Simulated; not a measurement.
## ZrSeS (model structure): second-harmonic generation and kin

Aim: the second-order susceptibility of ZrSeS (model structure), which has no centre of inversion. The cell was made here by substitution or stacking, whether or not such a phase is known.

Program: an electronic-structure code. Level of theory: DFT, PBE, plane-wave PAW, default files, scalar-relativistic, independent-particle optical response without local fields. Results are calculated unless marked as measured.

This is a report of a sequence of runs, with most program output left out.

### Step 1. Set-up

The cell holds 3 atoms: 1 Zr, 1 Se and 1 S. Cell: a = 3.611 Å, b = 3.611 Å, c = 29.845 Å, α = 90.0°, β = 90.0°, γ = 120.0°. All Ti replaced by Zr in a single layer of TiSeS. Vacuum lies along c. The height across the vacuum is the one that the program set for its solve, not the one typed.

### Step 2. Relaxation

The structure was built or cut out here, so it is relaxed before any spectrum is computed.

This step: DFT, PBE, plane-wave PAW, default files, scalar-relativistic, relaxation.

input.yaml

```yaml
crystal:
  lattice:
    - [3.61058387, 0.0, 0.0]
    - [-1.80529194, 3.12685736, 0.0]
    - [0.0, 0.0, 18.92030911]
  atoms:
    - { symbol: Zr, position: [0.0, 0.0, 0.49288607] }
    - { symbol: Se, position: [0.66666667, 0.33333333, 0.57988003] }
    - { symbol: S, position: [0.33333333, 0.66666667, 0.42011997] }
  periodic: [true, true, false]
kpoints:
  mp_grid: { grid: [9, 9, 1] }
scf:
  occupations: { method: fermi_dirac, width: 0.05 }
hamiltonian:
  xc: pbe
  pseudopotentials: { kind: paw }
output:
  forces: true
  stress: true
relax:
  f_tol: 0.02
  max_steps: 50
  cell: {}
```

On the command line:

```console
$ dft run input.yaml --threads 4 --pin off --max-ram 8192MiB --backend cpu --events-out ev --progress --plain --runs-dir out
```

It took 15 s on 4 threads of Intel Xeon Platinum 8259CL at 2.50GHz (Skylake/Cascade Lake), shared host; peak memory 0.69 GiB.

With the open boundary the program solves in a cell lengthened to 29.8 Å along the normal; volumes below are of that cell.

Relaxation path:

| step | energy less that of the first step (eV) | largest force component (eV/Å) | volume (Å³) |
| --- | --- | --- | --- |
| 1 | 0.0000 | 0.8399 | 336.95 |
| 2 | -0.0784 | 0.8705 | 359.49 |
| 3 | -0.1256 | 0.0802 | 366.43 |
| 4 | -0.1286 | 0.0273 | 362.33 |
| 5 | -0.1286 | 0.0048 | 361.82 |
| 6* | -0.1293 | 0.0049 | 361.82 |

Relaxation steps marked * repeat the geometry before them on a plane-wave basis chosen anew for their cell, so energy and pressure can jump there.

The run keeps the 6 symmetry operations that it works with, so distortions that break them were not tested.

| cell as run | before | after | change |
| --- | --- | --- | --- |
| a (Å) | 3.611 | 3.741 | +3.6 % |
| b (Å) | 3.611 | 3.741 | +3.6 % |

The relaxed structure:

```
Zr Se S
1.0
     3.74145    0.00000    0.00000
    -1.87073    3.24019    0.00000
     0.00000    0.00000   29.84542
Zr Se S
1 1 1
Cartesian
  0.0000 0.0000 9.3315
  1.8707 1.0801 10.9703
  0.0000 2.1601 7.9441
```

The relaxation ends with a largest force component of 0.0049 eV/Å.

### Step 3. Ground state and bands

The self-consistent density comes first; it also tells whether there is a gap, which decides the occupations and the need for a Drude term.

This step: DFT, PBE, plane-wave PAW, default files, scalar-relativistic, ground state.

input.yaml

```yaml
crystal:
  lattice:
    - [3.7414533623, 3.0e-09, 0.0]
    - [-1.8707266837, 3.2401936573, 0.0]
    - [0.0, 0.0, 29.8454194373]
  atoms:
    - { symbol: Zr, position: [0.0, 0.0, 0.3126602283] }
    - { symbol: Se, position: [0.6666666667, 0.3333333333, 0.367571236] }
    - { symbol: S, position: [0.3333333333, 0.6666666667, 0.2661739287] }
  periodic: [true, true, false]
kpoints:
  mp_grid: { grid: [8, 8, 1] }
  band_path:
    path:
      - [0.0, 0.0, 0.0]
      - [0.5, 0.0, 0.0]
      - [0.33333333, 0.33333333, 0.0]
      - [0.0, 0.0, 0.0]
    npoints: 20
scf:
  occupations: { method: fermi_dirac, width: 0.05 }
  n_extra_bands: 7
hamiltonian:
  xc: pbe
  pseudopotentials: { kind: paw }
output:
  forces: true
  stress: true
  populations: true
  write_bands: true
```

Wall time 7.7 s (4 threads); peak memory 0.82 GiB.

Numbers from this step:

```
free energy                  : -10559.3573 eV
Fermi energy                 : -5.516 eV
gap by band count            : 0.7345 eV
electrons                    : 34
symmetry operations          : 6
gap on the path              : 0.7345 eV
least direct gap on the path : 1.259 eV
```

There is a gap, 0.73 eV on the path. The cell is left with forces up to 0.01 eV/Å after its relaxation.

### Step 4. Spectrum

With the density converged, the vertical transitions are summed over the zone.

This step: DFT, PBE, plane-wave PAW, default files, scalar-relativistic, independent-particle optical response without local fields.

input.yaml, the sections that differ from step 3:

```yaml
kpoints:
  mp_grid: { grid: [8, 8, 1] }
scf:
  occupations: { method: fixed }
output:
  optics:
    e_range: [0, 15]
    de: 0.05
    sigma: 0.1
    nscf_kmesh: { grid: [15, 15, 1] }
    bands: { spectra_wanted_up_to: 15 }
# crystal, hamiltonian: as in step 3
```

It took 49 s on 4 threads; peak memory 1.6 GiB; 3.1 min of CPU time.

This step gave:

| Quantity | Value |
| --- | --- |
| static polarisability along x | 6.470 Å |
| onset (0.5 % absorbance, or the direct gap if higher) | 1.259 eV |
| strongest absorbance peak | 1.940 eV |
| peak absorbance | 18.85 % |
| least direct gap on the mesh | 1.259 eV |
| bands summed | 78 |
| spectra valid up to | 21.22 eV |
| program's estimate of the k-sum error in Im epsilon | 0.05 % |
| electrons in the f-sum | 20.93 |

The absorbance of the free sheet, E ∥ x or y has structure finer than the step of the table below, so its rows give means over 0.25 eV, whole bins alone (the curve runs from 0 to 15 eV). Peaks (eV: height): 1.950: 18.8, 4.000: 8.95, 5.400: 17.8, 7.300: 9.12, 8.650: 12.6, 12.250: 10.9.

The absorbance of the free sheet, E ∥ x or y by photon energy; means over each step:

| photon energy (eV) | absorbance of the free sheet, E ∥ x or y (%) |
| --- | --- |
| 0.75 | 0 |
| 1.00 | 0.0167 |
| 1.25 | 1.65 |
| 1.50 | 4.06 |
| 1.75 | 10.7 |
| 2.00 | 16.4 |
| 2.25 | 8.90 |
| 2.50 | 5.19 |
| 2.75 | 3.52 |
| 3.00 | 2.69 |
| 3.25 | 2.83 |
| 3.50 | 4.11 |
| 3.75 | 6.65 |
| 4.00 | 8.69 |
| 4.25 | 7.00 |
| 4.50 | 9.93 |
| 4.75 | 14.9 |
| 5.00 | 14.2 |
| 5.25 | 16.7 |
| 5.50 | 16.5 |
| 5.75 | 14.6 |
| 6.00 | 14.2 |
| 6.25 | 10.9 |
| 6.50 | 7.84 |
| 6.75 | 6.56 |
| 7.00 | 6.18 |
| 7.25 | 8.39 |
| 7.50 | 8.08 |
| 7.75 | 7.39 |
| 8.00 | 7.85 |
| 8.25 | 6.22 |
| 8.50 | 9.31 |
| 8.75 | 11.3 |
| 9.00 | 9.21 |
| 9.25 | 8.33 |
| 9.50 | 8.39 |
| 9.75 | 9.81 |
| 10.00 | 8.78 |
| 10.25 | 8.21 |
| 10.50 | 7.58 |
| 10.75 | 7.02 |
| 11.00 | 7.43 |
| 11.25 | 8.04 |
| 11.50 | 8.48 |
| 11.75 | 8.59 |
| 12.00 | 7.61 |
| 12.25 | 10.0 |
| 12.50 | 8.28 |
| 12.75 | 8.29 |
| 13.00 | 8.48 |
| 13.25 | 6.77 |
| 13.50 | 5.61 |
| 13.75 | 5.33 |
| 14.00 | 4.93 |
| 14.25 | 5.51 |
| 14.50 | 5.74 |
| 14.75 | 5.18 |

### Step 5. Second-order susceptibility

The static χ(2) follows from first-order wave functions by the 2n+1 theorem, local fields included.

This step: DFT, PBE, plane-wave PAW, default files, scalar-relativistic, static second-order response by perturbation theory.

input.yaml, as its differences from that of step 4:

```diff
@@ -17,8 +17,3 @@
   pseudopotentials: { kind: paw }
-output:
-  optics:
-    e_range: [0, 15]
-    de: 0.05
-    sigma: 0.1
-    nscf_kmesh: { grid: [15, 15, 1] }
-    bands: { spectra_wanted_up_to: 15 }
+dielectric:
+  raman: true
```

The job ended after 9.7 min (4 threads; peak memory 2.8 GiB; 35 min of CPU time).

Numbers from this step:

```
largest chi(2) component at low energy : 169.7 nm pm/V
```

Static second-order susceptibility; symmetry ties some of these components together, cell value times cell height. Chi2, by row:

| component | χ(2) (nm·pm/V) |
| --- | --- |
| xxy | 169.7 |
| xxz | 8.8 |
| yyy | -169.7 |
| yyz | 8.8 |

### Step 6. What came out

- gap on the path: 0.735 eV
- least direct gap on the path: 1.26 eV
- static polarisability along x: 6.47 Å
- onset (0.5 % absorbance, or the direct gap if higher): 1.26 eV
- strongest absorbance peak: 1.94 eV
- peak absorbance: 18.9 %
- largest chi(2) component at low energy (second-order susceptibility): 170 nm pm/V

In words: The largest component at low energy is 170 nm pm/V. In the base spectrum excitons and phonon-assisted transitions are missing, and so are local fields; PBE gaps are as a rule too small, which pulls the onset down and the polarisability up. In the base run ε includes the program's bounded estimate of what the bands above those summed add. In the base run the cell is 29.8 Å high, and the in-plane polarisability is (ε − 1) times that height over 4π; a run in another cell uses its own height.

[Logs are printed without paths, hosts, clocks, repeated set-up lines and the standing remarks that a program may print on its own settings, such as how far it seeks lower states.]

[Hosts, paths, dates, database ids (printed as entryN), source tags and the programs' standing remarks are cut or masked in the printed files.]
